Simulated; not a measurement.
# Si3N4 (P6_3/m): Cd_Si, q = +1, part 2 of 2

Aim: the structure, spin and electronic states of Cd_Si in Si3N4 (P6_3/m) with charge +1. The model is a cell of 126 host atoms with 1 Si taken out and 1 Cd put in.

Plane-wave PAW DFT, PBEsol; relaxation and single points of a defect supercell at fixed charge in a uniform background.

So far: Starting point; Relaxing the atoms, PBEsol.

## 3. Levels and charges at this geometry

Level of this step: plane-wave PAW DFT, PBEsol; single point of a charged defect supercell on the structure relaxed with PBEsol; PAW set soft_1.

The relaxed structure is kept and the sampling changed to a 2×2×2 shifted mesh. This run also reports how far each state near the gap is spread, and the spin density at the nuclei.

The sampling is now a 2×2×2 shifted mesh.

Contents of qp1_M1.point/input.yaml:

```yaml
crystal:
  checkpoint: "../qp1_M1.relax.run"
  host: checkpoint
total_charge: 1
basis:
  ecutwfc: 420
  xc_grid: 2
hamiltonian:
  xc: pbesol
  pseudopotentials: { kind: paw, paw: { folder: soft_1 }, xc_functional: pbe }
kpoints:
  mp_grid: { grid: [2, 2, 2], shift: [0.5, 0.5, 0.5] }
magnetization:
  spin_polarized: true
  initial_magnetization: 1
  spin_locking: { lock_magnetization: hard }
scf:
  occupations: { method: fermi_dirac, width: 0.01 }
  max_iter: 80
output:
  forces: true
  eigenvalues: true
  charged_corrections:
    epsilon: [4.29, 4.29, 4.37]
    static_epsilon: [8.29, 8.29, 8.25]
    defect_position: [0.352834, 0.473222, 0.583333]
  eigenstates: { localisation: true }
  populations: true
  efg: {}
  band_densities: [{ bands: [v1, v1] }, { bands: [c1, c1] }]
  write_density: true
  write_potential: true
  volumetric_format: npy
checkpoint:
  read: "../qp1_M1.relax.run"
  write: "../qp1_M1.point.run"
  compress: false
  write_wavefunctions: false
  write_every: 100000
```

Command:

```sh
$ dft run input.yaml --threads 8 --pin off --max-ram 15073MiB --backend cpu --events-out ev --progress --plain --runs-dir out
```

Numbers of over 12 decimals in the logs are rounded to 6 here.

Output:

```text
[...]
crystal.checkpoint: the structure is that of <dir>, a `relax` run, at its step 9: its result, under pbesol at a charge of 1 e; 126 atoms read, 0 with a starting moment; crystal.structure_sha256 for this input is
Cd: output.efg is read without spin–orbit coupling, which moves field gradients at and beside such atoms by some per cent and up to a factor of two; PAW files take it under magnetization.noncollinear and magnetization.spin_orbit
[...]
Crystal: 126 atoms, lattice volume = 1318.628 Å³
Basis set: ecut = 420 eV, 25805 PW (Γ), exchange–correlation on 180×180×120 points (8 copies of the dense FFT grid, shifted against one another)
Bands: 422, of which v1, the nominal top of the filled ones, is band 296 counted from 1 (295 counted from 0)
Symmetry: 1 space group operations
[...]
k-points: 4 of 8 (time reversal used)
[...]
Stability of the state it starts from, as read at its close in the collinear treatment: not read negative (Ritz values of 1 − χ₀K, real part plus size of imaginary part, from 0.66 to 0.95, by its mixing steps under no symmetry); [...]
Starting moments: Σ|m| = 1 μB on 126 of 126 sites; this step starts from the density that it was given
[...]
iter 1 solved again at ethr=3.20e-5 eV; its pass at ethr=3.10e-3 eV (dr2=1.89e-1 eV) is discarded
[...]
SCF iter  17: F=-68526.469181 eV  HF=-68526.469181 eV  |F-HF|=2.46e-8  |Δ(HF+E_count)|=   3.93e-9  Δρ=3.82e-7 (↑2.89e-7 ↓3.82e-7)  dr2=3.13e-8  dr2_m=4.18e-10  M=1.000 μB ∫|m|=2.476 μB  ethr=1.23e-11  ⟨swp⟩=7.0  Hψ=16325  notcnv=0
SCF 1 converged in 17 iterations: F = -68526.469181 eV  dr2 = 3.13e-8
[...]
SCF converged after 17 iterations
[...]
Magnetization: 1.0000 μB (296.0000 up, 295.0000 down)
Absolute magnetization: 2.4866 μB (∫|ρ↑−ρ↓|, with the PAW one-centre terms)
[...]
Per-site moments (μB) at R_I (Å): [(-7.321452130908578e-5, 0.711949), (-0.000247139, 0.686050), (-0.000131235, 0.711018), [... 123 left out ...]
Free energy (F): -68526.469181 eV
[...]
Internal energy: -68526.462555 eV  (E = F + TS)
E sigma→0 (E₀):  -68526.465868 eV
Entropy (-TS):   -0.006626 eV (-0.053 meV/atom)
Fermi energy:    8.076102 (↑ 8.143623, ↓ 8.044644) eV
[...]
--- Forces (eV/Å), atoms counted from 1 ---
  atom   1  Si    -0.00353550    -0.05975490     0.00687636
  atom   2  Si     0.06222110     0.03994458     0.10969779
  [... 41 atoms left out ...]
  atom  44  Cd    -0.04390749     0.02774609    -0.00125493
  [... 7 atoms left out ...]
  atom  52  Si     0.00132469     0.14875896    -0.01436243
  [... 3 atoms left out ...]
  atom  56  Si    -0.11291127    -0.03646780    -0.01791984
  [... 5 atoms left out ...]
  atom  62  N      0.06097084    -0.05337493     0.02463553
  [... 4 atoms left out ...]
  atom  67  N     -0.05582649    -0.02734130    -0.01303088
  [... 3 atoms left out ...]
  atom  71  N      0.01362353     0.02650349    -0.03756896
  [... 11 atoms left out ...]
  atom  83  N      0.03195433     0.01363944    -0.00731154
  [... 2 atoms left out ...]
  atom  86  Si     0.03057834    -0.00088703    -0.05583088
  [... 26 atoms left out ...]
  atom 113  N     -0.01320105     0.03689451     0.05104852
  [... 13 atoms left out ...]
  max |Σ_I F_I| component: 3.22e-5 eV/Å
--- PAW observables at the nuclei: V_zz in 10²¹ V/m², potentials from the cell's mean, atoms counted from 1 ---
  [... 2 lines on atoms farther from the defect left out ...]
  atom   2  Si V_zz =    -1.928691   η = 0.8287   by run symmetry: allowed
            electrostatic potential = -1360.361840 V   contact ρ = 12820.449587 e/Å³   contact ρ_s (e/Å³): all electrons -0.023469, valence -0.023675
  [... 82 lines on atoms farther from the defect left out ...]
  atom  44  Cd V_zz =    +4.377939   η = 0.9356   by run symmetry: allowed
[...]
atom  52  Si V_zz =    -0.740701   η = 0.6426   by run symmetry: allowed
[...]
atom  56  Si V_zz =    +1.677508   η = 0.3204   by run symmetry: allowed
[...]
atom  62  N  V_zz =    +3.715238   η = 0.7966   by run symmetry: allowed
[...]
atom  67  N  V_zz =    -2.614748   η = 0.4603   by run symmetry: allowed
[...]
atom  71  N  V_zz =    -1.263989   η = 0.8956   by run symmetry: allowed
[...]
atom  83  N  V_zz =    -4.804006   η = 0.0277   by run symmetry: allowed
[...]
atom  86  Si V_zz =    -2.047631   η = 0.7780   by run symmetry: allowed
[...]
atom 113  N  V_zz =    -1.460078   η = 0.7182   by run symmetry: allowed
[...]
F Makov-Payne    = n/a  (the rows are of the electrons' constant alone; dft place-levels tells what screens the charge)
[...]
--- Band table (eV; the first three rows and the last of 8) ---
[...]
[... further k-points left out ...]
--- Löwdin populations: 126 sites ---
  site symbol       q [e]    m [muB]
     0     Si      2.6353    -0.0012
     1     Si      2.6738    -0.0028
  [... 41 atoms left out ...]
    43     Cd     18.4222     0.0218
  [... 7 atoms left out ...]
    51     Si      2.6479     0.0012
  [... 3 atoms left out ...]
    55     Si      2.6528     0.0085
  [... 5 atoms left out ...]
    61      N      5.8653    -0.4127
  [... 4 atoms left out ...]
    66      N      5.9400     0.3220
  [... 3 atoms left out ...]
    70      N      5.9839     0.1602
  [... 11 atoms left out ...]
    82      N      5.8954     0.0067
  [... 2 atoms left out ...]
    85     Si      2.6741    -0.0025
  [... 26 atoms left out ...]
   112      N      5.9895     0.1443
  [... 13 atoms left out ...]
  spilling = 0.013835 (of n_electrons = 591.000000)
--- Band densities, each state counted as filled ---
  window                                       electrons  max residual (eV)  cut levels
  bands: [v1, v1]                    1.000000 + 1.000000             3.0e-7           0
  bands: [c1, c1]                    1.000000 + 1.000000             2.5e-5           0
```

Wall time 7.1 min (8 threads of Arm Neoverse V1, shared host); peak memory 11 GiB; 56 min of CPU time.

In the SCF lines HF is the Harris–Foulkes energy and dr2 the Hartree energy of the density residual, in eV; the loop may stop once dr2 is under the threshold and the program's other checks hold. Hψ counts applications of the Hamiltonian.

Under PBEsol at a 2×2×2 shifted mesh the largest force component on this structure is 0.19 eV/Å, so it isn't at rest in these settings.

States next to the filling edge at the first k-point, on the run's own zero (eigenstates.tsv). The participation number counts the atoms that a state is spread over, of 126; bands count from 0.

```
spin  band  energy (eV)  occupation  participation  largest share on  share
down   289        7.687        1.00           63.1               N62   0.04
down   290        7.765        1.00           37.8              N113   0.08
down   291        7.826        1.00           34.8               N65   0.07
down   292        7.845        1.00           38.4               N64   0.06
down   293        7.938        1.00           38.6               N62   0.07
down   294        8.000        0.99           27.8              N113   0.11
down   295        8.057        0.22           19.6               N71   0.15
down   296        8.205        0.00           10.9               N67   0.26
down   297       12.792        0.00           92.6              Si98   0.02
down   298       12.868        0.00          110.7               Si7   0.02
down   299       12.911        0.00           95.1              Si13   0.03
  up   290        7.717        1.00           45.5               N65   0.06
  up   291        7.771        1.00           47.5               N61   0.05
  up   292        7.855        1.00           36.0               N67   0.07
  up   293        7.903        1.00           35.6               N71   0.08
  up   294        7.947        1.00           30.4               N62   0.10
  up   295        7.982        1.00           43.4               N67   0.08
  up   296        8.192        0.01            5.1               N62   0.42
  up   297       12.792        0.00           92.8              Si18   0.02
  up   298       12.866        0.00          110.5               Si7   0.02
  up   299       12.909        0.00           95.0              Si13   0.03
  up   300       13.053        0.00           89.4               Si4   0.02
```

Valence electrons by atom (Löwdin), nearest atoms first, with the excess over far atoms of the same element, which can also hold differences between inequivalent host sites (the log counts sites from 0):

```
atom  distance from the centre (Å)  electrons  excess
Cd44                          0.04     18.422       -
 N67                          2.03      5.940   0.044
 N62                          2.05      5.865  -0.031
N113                          2.05      5.990   0.094
 N71                          2.05      5.984   0.088
Si86                          2.93      2.674   0.038
 Si2                          2.93      2.674   0.038
 N83                          3.09      5.895   0.000
```

The largest moments in the atoms' spheres: N62 -0.26, N67 0.20, N71 0.10, N113 0.09, N104 -0.05, N20 -0.05 μB.

Spin density in the ab plane at fractional z = 0.583, through the centre, with atoms of Si and Cd and N within 0.45 Å of it.

Ten even steps from '0' (-0.17 e/Å³) to '9' (0.31 e/Å³), each cell a mean:
```
3333333333333333333333333333333333333
3333333333333333333333333333333333333
3333333333333333333333333333333333333
3333333333333333333333333333333333333
3333333333333333333333333333333333333
3333333333333333333433333333333333333
3333333333333333333433333333333333333
3333333333333333333333333333333333333
3333333333333333333333333333333333333
3333333333333333333333333333333333333
3333333333333333333333333333333333333
3333333455333433333333333333333333333
3333334995344444333333333333333333333
3333469643333433333333333333333434433
3333466433333333333333333333333333333
3333343333333333333333333333333333333
3333333333320233333333333333333333333
3333333333333333333333333333333333333
3333333333333333333333333333333333333
3333333333333333333333333333333333333
3333333333333333333333333333333334333
3333333343333333333333333333333333433
3333334333333333333333333333333333333
3333333333333333333333333333333333333
```
Columns run along a (13.2 Å), rows up along b (13.2 Å). Atoms in or near the plane, at fractional coordinates: Si at (0.02, 0.81), Cd at (0.36, 0.48), Si at (0.68, 0.14), Si at (0.19, 0.20), Si at (0.53, 0.88), Si at (0.86, 0.55), Si at (0.12, 0.65), Si at (0.46, 0.31), Si at (0.79, 0.98), N at (0.00, 0.67), N at (0.33, 0.31), N at (0.67, 0.00), N at (0.19, 0.45), N at (0.54, 0.12) and more.

Electrostatic potential energy in the ab plane at fractional z = 0.583, through the centre, with atoms of Si and Cd and N within 0.45 Å of it. With pseudopotentials it is smooth inside the atoms' cores, unlike the true potential.

Values in eV, 13 rows by 16 columns, each cell a mean:
```
 13  11  10  10  12  12  12  10  -3  -7 -15 -11 -18  -7  11  13
 -6  -4  10  12   8   8   9  -8 -16 -10  10   6   5  10   7   9
-16  -7  10 -12 -22  10  10  -1 -17 -12  12  12   9  -8 -30 -15
-16   2  -7  -9   7  13  13  10 -18  -1  12  12  11   4   5  -5
-20 -18 -18   5  13  14  13  12  10  11  13  13  12   9   3 -19
  5  -7   4  12  13   8   1   8  12  12  10  10   6 -14 -20   4
 12  11   3 -12   2 -19 -17   7   7 -17   3  11   0 -17 -11  10
 12  10 -15 -10  -1 -11   2   8  -9 -13  12  13  11 -16 -23  10
 13  13  12  11   4 -22  -8 -16 -12  11  13  13  12   5   8  13
 11  11   1 -13 -10 -10 -11 -13   5  13  13  10   9  10  12  12
  9   5 -20 -15   6  12   9   9   5   0  -5 -18   1  12   2   0
 12   8  -7 -25   6  13  11   6 -27 -14 -20 -12   7   3 -29  -1
 13  13  -4  -8  11  13  12  11   9   8 -17 -15 -10 -15   6  13
```
Columns run along a (13.2 Å; values clipped at the 3rd and 97th percentile), rows up along b (13.2 Å). Atoms in or near the plane, at fractional coordinates: Si at (0.02, 0.81), Cd at (0.36, 0.48), Si at (0.68, 0.14), Si at (0.19, 0.20), Si at (0.53, 0.88), Si at (0.86, 0.55), Si at (0.12, 0.65), Si at (0.46, 0.31), Si at (0.79, 0.98), N at (0.00, 0.67), N at (0.33, 0.31), N at (0.67, 0.00), N at (0.19, 0.45), N at (0.54, 0.12) and more.

Valence density in the ab plane at fractional z = 0.583, through the centre, with atoms of Si and Cd and N within 0.45 Å of it. It is the smooth field of the valence electrons, not physical close to the nuclei.

Values in e/Å³, 13 rows by 16 columns, each cell a mean:
```
 0  0  0  0  0  0  0  0  0  1  2  1  0  0  0  0
 0  0  0  0  0  0  0  0  0  0  0  0  0  0  1  0
 0  0  0  2  2  0  0  0  2  2  0  0  0  1  3  1
 2  0  1  1  1  0  0  0  2  1  0  0  0  1  1  1
 2  0  0  0  0  0  0  0  0  0  0  0  0  0  0  2
 0  0  0  0  0  0  1  0  0  0  0  0  0  0  0  0
 0  0  1  2  1 11  8  0  1  2  1  0  0  1  1  0
 0  0  2  2  1  5  1  0  2  2  0  0  0  2  2  0
 0  0  0  0  1  2  1  0  0  0  0  0  0  1  0  0
 0  0  0  0  1  2  0  0  0  0  0  0  0  0  0  0
 0  0  0  0  0  0  0  0  1  1  0  0  0  0  1  1
 0  0  1  2  1  0  0  0  3  2  0  0  0  1  3  1
 0  0  1  1  0  0  0  0  0  0  2  2  0  1  0  0
```
Columns run along a (13.2 Å), rows up along b (13.2 Å). Atoms in or near the plane, at fractional coordinates: Si at (0.02, 0.81), Cd at (0.36, 0.48), Si at (0.68, 0.14), Si at (0.19, 0.20), Si at (0.53, 0.88), Si at (0.86, 0.55), Si at (0.12, 0.65), Si at (0.46, 0.31), Si at (0.79, 0.98), N at (0.00, 0.67), N at (0.33, 0.31), N at (0.67, 0.00), N at (0.19, 0.45), N at (0.54, 0.12) and more.

From the caveats of place-levels on the PBEsol run of this state at a 2×2×2 shifted mesh, each cut to its opening words:

- charge +1 (1 μB): it parts from the run at its places by a charge that spreads by about 2.9 Å along one vector (1.5 Å or more is wide), by its potential at epsilon [4.29, 4.29, [...]
- charge +1 (1 μB): a band-filling correction moves a carrier to the host's band edge, which changes its energy by -0.155 eV
- charge +1 (1 μB): its alignment with the host at atomic sites is doubtful: the mean over the far sites moves by +0.0596 eV from their farther parts to their nearer, more than [...]
- charge +1 (1 μB): its displacements don't fall off away from the defect: farther atoms stand 0.026 Å off the host's places
- charge +1 (1 μB): its moments are held at its close (magnetization.spin_locking), by a field of 0.026 eV a Bohr magneton, and its energy and levels are of the state that this [...]

## 4. Outcome

```yaml
charge: +1
total_moment: 1.00 μB, locked in the input
energy_over_the_lowest_state_of_this_charge_uncorrected: 0.03 eV
energy_gained_in_the_first_finished_relaxation_of_this_state_as_set_up: 11.89 eV, from the randomly displaced start
largest_displacement_from_the_ideal_sites: 0.32 Å
neighbours_of_cd44: N 2.03, N 2.03, N 2.06, N 2.07, Si 2.93, Si 2.93 Å
move_of_cd44_off_its_site: 0.04 Å
states_at_the_filling_edge: filled in part
largest_moment_in_an_atom_s_sphere: -0.26 μB on N62
```

At charge +1 the cell relaxes by 11.89 eV from its start (a figure that depends in part on that start) in its first finished relaxation; after the last one (PBEsol) atoms stand up to 0.32 Å from the ideal sites. place-levels (PBEsol) holds charge +1 at 1 μB (lowest) and 3 μB (0.00 eV over the lowest), and puts (+1/0) at -0.15 eV (with band filling) above the valence top, with a gap of 4.19 eV. Another run of this charge, with another spin or start, lies 0.03 eV lower under PBEsol at a 2×2×2 shifted mesh, a margin that sampling or further relaxation can turn. The energy fell by 11.886 eV from the randomly displaced start; against the sites as typed, N71 ends farthest off, by 0.32 Å, once the mean shift is taken out. Against a neutral run at the same places, place-levels reads the difference in charge as wide (2.89 Å where it is widest against the cell, wide from 1.51 Å); the carrier so read can be that of either run. Under PBEsol at a 2×2×2 shifted mesh, some levels at the filling edge are filled in part, under a smearing of 0.01 eV. Under PBEsol at a 2×2×2 shifted mesh, the place-levels run that reads this state adds a band-filling term of -0.15 eV, which it does where it finds carriers beyond a band edge of the host. What this leaves open: the images are only 8.7 Å apart; PBEsol makes the gap too small and tends to spread out bound carriers; spin–orbit coupling, which can matter with heavy atoms, is left out; force components of up to 0.19 eV/Å remain in a run at the final settings.

[Logs are printed without paths, hosts, clocks, repeated set-up lines and the standing remarks that a program may print on its own settings, such as how far it seeks lower states.]

[Hosts, paths, dates, database ids (printed as entryN), source tags and the programs' standing remarks are cut or masked in the printed files.]

[A defect's name tells the site on which it was built; relaxed atoms can leave that site.]

[For some hosts the program warned that the k-mesh of the response run may be too coarse for force constants and the static dielectric constant; such warnings are not shown here.]
